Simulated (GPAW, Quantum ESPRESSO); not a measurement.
# Fermi-level pinning and the barrier of Au on n-type silicon, from the measured barriers of Pb and Pt

## What is wanted

A gold contact on n-type silicon rectifies because electrons in the silicon must climb a barrier $\Phi$ to enter the metal. The thermionic current contains the factor $\exp(-\Phi/kT)$, so at room temperature a tenth of an electronvolt changes it by a factor of roughly fifty.

We want to estimate this barrier from two other metals, Pb and Pt, whose barriers have been measured. The same two contacts should also tell how strongly the Fermi level is pinned, and what density of interface states that implies.

## Model

If no charge sits at the interface, the vacuum levels of metal and semiconductor line up. The barrier is then the Schottky-Mott value $\phi_M-\chi$, where $\phi_M$ is the work function of the metal and $\chi$ the electron affinity of silicon.

Now let there be $D$ states per area and energy in the gap, neutral when filled up to a level $E_N$. Let $\Phi_N$ be the barrier for which the Fermi level $E_F$ coincides with $E_N$, so that $E_N-E_F=\Phi-\Phi_N$. The states carry the charge $eD(\Phi-\Phi_N)$ per area. The opposite charge sits in the metal, a distance $\delta$ away across a layer of relative permittivity $\varepsilon_i$. The resulting step lowers the silicon bands against the metal:

$$
\Phi=\phi_M-\chi-\frac{e^2D\delta}{\varepsilon_0\varepsilon_i}\,(\Phi-\Phi_N).
$$

Solving for $\Phi$ gives the result of Cowley and Sze,

$$
\Phi=S(\phi_M-\chi)+(1-S)\Phi_N,\qquad
S=\frac{1}{1+e^2D\delta/\varepsilon_0\varepsilon_i}.
$$

Without states $S=1$; with very many, $S\to0$ and every metal gives $\Phi_N$.

Two approximations have entered. $D$ is constant over the energies concerned, and the charge of the depletion layer is neglected, which at moderate doping costs a few millivolts at most. A third is needed to compare metals: $D$, $\delta/\varepsilon_i$, $\chi$ and $\Phi_N$ must be the same for all of them. Then $\Phi$ is linear in $\phi_M$, and two metals fix the line without any value for $\chi$.

| quantity | symbol | value | unit | origin |
| --- | --- | --- | --- | --- |
| work function of clean Pb(111) | $\phi_{Pb}$ | 3.742 | eV | computed [1] |
| work function of clean Pt(111) | $\phi_{Pt}$ | 5.682 | eV | computed [2] |
| work function of clean Au(111) | $\phi_{Au}$ | 5.330 | eV | computed [1] |
| electron barrier of Pb: Pb film on n-type Si(111) with Pb-sqrt3 interface | $\Phi_{Pb}$ | 0.62 | eV | measured [3] |
| electron barrier of Pt: n-type Schottky barrier height at Pt/n-Si from thermionic emission fit | $\Phi_{Pt}$ | 0.81 | eV | measured [4] |
| vacuum-equivalent width δ/ε_i of the interface dipole layer | $\delta/\varepsilon_i$ | 1 | Å | model parameter: chosen, of the size of a bond over a small permittivity |

[1] Computed: Quantum ESPRESSO 7.5, plane-wave DFT, PBE, GBRV ultrasoft pseudopotentials.

[2] Computed: GPAW 26.7.0, PAW setups; slab in vacuum.

[3] Measured: "Controlling the effective mass of quantum well states in Pb/Si(111) by interface engineering" (2010, arXiv:1010.5371); photoemission, earlier experiment; Pb film on Pb-sqrt3/Si(111); value from earlier work, quoted in a review section; ultrathin Pb film on Pb-reconstructed interface.

[4] Measured: "Hot electron-driven electrocatalytic hydrogen evolution reaction on metal–semiconductor nanodiode electrodes" (2019, PubMed Central 6470139); current-voltage curves, thermionic emission fit; e-beam deposited Pt film on buffered-oxide-etched n-type Si(100), 1-10 ohm cm; zero-bias thermionic-emission I-V barrier, ideality factor 1.1, no image-force correction; polycrystalline Pt film on buffered-oxide-etched Si, interface structure not ch; not quite like for like: nano_or_surface.

Constants: $\varepsilon_0$ = 8.8542×10⁻¹² F/m; $e$ = 1.6022×10⁻¹⁹ C.

The third approximation is the weak one here. The Pb barrier belongs to an ordered interface on Si(111), the Pt barrier to a film deposited on etched Si(100). The methods differ too. Photoemission normally places the Fermi level against the valence band, so the electron barrier follows only by subtraction from the gap, which widens on cooling. The temperature of the Pb measurement is not given here, so its barrier need not be the one that a current-voltage curve would show at room temperature.

## Working

**Slope.** The measured barriers and computed work functions give

$$
S=\frac{\Phi_{Pt}-\Phi_{Pb}}{\phi_{Pt}-\phi_{Pb}}
=\frac{(0.81-0.62)\ \text{eV}}{(5.682-3.742)\ \text{eV}}=0.0979.
$$

On this line, about a tenth of a change in work function reaches the barrier.

**Interface states.** Solving the expression for $S$ for the density gives

$$
D=\frac{\varepsilon_0\varepsilon_i}{e^2\delta}\left(\frac1S-1\right).
$$

Counting energy in electronvolts removes one factor $e$. With $\delta/\varepsilon_i=1\ \text{Å}=10^{-10}\ \text{m}$,

$$
D=\frac{(1/0.0979-1)\times8.8542\times10^{-12}\ \text{F/m}}
{1.6022\times10^{-19}\ \text{C}\times10^{-10}\ \text{m}}
=\frac{8.159\times10^{-11}}{1.602\times10^{-29}}\ \text{m}^{-2}\,\text{eV}^{-1}.
$$

This is $5.1\times10^{18}\ \text{m}^{-2}\,\text{eV}^{-1}$, or $5.1\times10^{14}\ \text{cm}^{-2}\,\text{eV}^{-1}$.

**Barrier of gold.** Starting from Pb and moving along the line,

$$
\Phi_{Au}=\Phi_{Pb}+S(\phi_{Au}-\phi_{Pb})
=0.62+0.0979\times(5.330-3.742)=0.775\ \text{eV}.
$$

**The two limits.** A slope of one, counted from the same measured Pb barrier, would give

$$
\Phi^{SM}=0.62+(5.330-3.742)=2.21\ \text{eV}.
$$

This is larger than the gap of silicon and cannot be the barrier of an ordinary depletion contact. Complete pinning would give all metals one barrier, for which we take the mean of the two measured ones:

$$
\Phi^{pin}=\frac{0.62+0.81}{2}=0.715\ \text{eV}.
$$

| quantity | by hand | reference | unit | hand value less reference |
| --- | --- | --- | --- | --- |
| barrier of Au, linear pinning model: local n-type barrier, Si conduction band edge above Fermi level of Au | 0.775 | 0.80 (a) | eV | −0.025 |
| unit slope from the first metal (the Schottky-Mott slope, not its absolute value φ_M − χ) | 2.21 | 0.80 (a) | eV | +1.41 |
| complete pinning | 0.715 | 0.80 (a) | eV | −0.0850 |

(a) Measured: "Comparison of hot-electron transmission in ferromagnetic Ni on epitaxial and polycrystalline Schottky interfaces" (2013, arXiv:1302.4740); 300 K; BEEM spectroscopy, Bell-Kaiser fit; 8 nm polycrystalline Au on H-terminated n-Si(111), with Ni and Au overlayers; Polycrystalline Au contact; local barrier from BEEM threshold fit, no image-force correction mentioned; not quite like for like: polycrystal or porous; stated uncertainty 2.5 %.

## The answer and its doubt

The barrier to expect for Au is 0.78 eV, with a doubt of about 0.1 eV if each of the two measured barriers is good to 0.1 eV. The reference is a local barrier measured at 300 K by ballistic-electron emission microscopy (BEEM) on a polycrystalline Au film on hydrogen-terminated Si(111). The estimate agrees with it within that doubt, but so does the value for complete pinning.

The doubt comes mainly from the Pt barrier. By the computed work functions, gold lies about four fifths of the way from Pb to Pt, so an error of 0.1 eV for Pt moves the estimate by 0.08 eV, and the same error for Pb by only 0.02 eV. The 0.1 eV is an assumed size, not one taken from the sources. Another interface structure or method may shift a barrier by more, and an error common to both barriers passes into the estimate in full.

The four fifths are approximate as well. Each work function comes from a single slab, with no test of slab thickness or lattice constant included, and Pt was computed with a different program from the other two. The slabs keep the lateral spacing of the real crystals, which PBE would widen. A polycrystalline Au film may also lie some tenths of an electronvolt below the clean (111) face. A lower work function would bring gold nearer to Pb and give the Pb barrier more weight, but on the fitted line only about a tenth of the change reaches the estimate.

The slope is much less certain. An error of 0.1 eV in one barrier changes $S$ by about 0.05, half its value. Such errors in both barriers, in opposite directions, could double $S$ or bring it to zero. The range from zero to about 0.2 therefore holds only for errors of the assumed size. Errors twice as large could roughly triple the slope or make it negative. A negative slope has no meaning in the model; it would show that the two interfaces do not share one set of parameters. The two contacts point to a slope well below one, but they fix neither its size nor its sign.

For the density, at the chosen layer width, errors of 0.1 eV allow values down to roughly $2\times10^{14}\ \text{cm}^{-2}\,\text{eV}^{-1}$. Larger errors would allow still lower ones, so this is no firm lower bound. There is no upper bound either, since the density grows without limit as the slope goes to zero. $D$ also varies inversely with $\delta/\varepsilon_i$, so doubling that width halves the density.

## What would do better

For the slope, several metals spread widely in work function should be deposited on one silicon face, prepared in one way, and measured by both current-voltage and capacitance-voltage curves. A low-work-function metal is needed most, since that end of the line now rests on Pb alone.

For the density, a first-principles calculation of the Au/Si interface would give the gap states and the width of the dipole layer separately, and so replace the chosen $\delta/\varepsilon_i$. For the current of an actual device, the barrier must be measured on the contact as processed.

## What the agreement says about silicon

The comparison rules out a slope of one. It hardly tests the small slope itself: the measured barriers of Au and Pt differ by only 0.01 eV, so the evidence for a slope above zero is the lower barrier of Pb. That barrier belongs to one particular ordered interface, while the Pt and Au contacts are polycrystalline films on differently prepared silicon. It was also obtained by a different method. Part or all of the fitted slope may therefore reflect interface structure or method and not the work function, and even its sign remains open.

That the slope is well below one does not depend on that distinction: with a slope of one, the barriers of Pb and Pt would have to differ by more than the whole silicon gap. In that sense the pinning is strong. The density is less secure, because it presupposes the fitted slope, the chosen layer width and interfaces that are alike. Taken at the fitted slope, it is somewhat below one state per surface atom and electronvolt, which is too much for scattered impurities to supply. It is the size expected if metal wave functions reach into the silicon gap and the interface bonds add states of their own. On this argument, the charge at the interface cancels most of the difference between one metal and another, and the arrangement of the bonds can matter as much as the choice of metal.

Measured cost of this study's runs, whether or not they are used above (PBE), on shared hosts:

| program | run | formula | atoms | k-mesh | cutoff | hardware | wall time |
| --- | --- | --- | --- | --- | --- | --- | --- |
| Quantum ESPRESSO's pw.x | relaxation of atoms | Au | 5 | 12×12×1 | 40 Ry | 4 MPI ranks of Intel Xeon Platinum 8259CL at 2.50GHz (Skylake/Cascade Lake) | 10 min |
| Quantum ESPRESSO's pw.x | SCF | Au | 5 | 12×12×1 | 40 Ry | 4 MPI ranks of Intel Xeon Platinum 8259CL at 2.50GHz (Skylake/Cascade Lake) | 59 s |
| Quantum ESPRESSO's pp.x | post-processing | Au | 5 | – | – | 4 MPI ranks of Intel Xeon Platinum 8259CL at 2.50GHz (Skylake/Cascade Lake) | 1.8 s |
| Quantum ESPRESSO's pw.x | relaxation of atoms | Pb | 5 | 12×12×1 | 40 Ry | 4 MPI ranks of Arm Neoverse V2 | 12 min |
| Quantum ESPRESSO's pw.x | SCF | Pb | 5 | 12×12×1 | 40 Ry | 4 MPI ranks of Arm Neoverse V2 | 58 s |
| Quantum ESPRESSO's pp.x | post-processing | Pb | 5 | – | – | 4 MPI ranks of Arm Neoverse V2 | 0.86 s |

Each time is that of one step. Some steps read the files of earlier runs, which need not all be listed here.
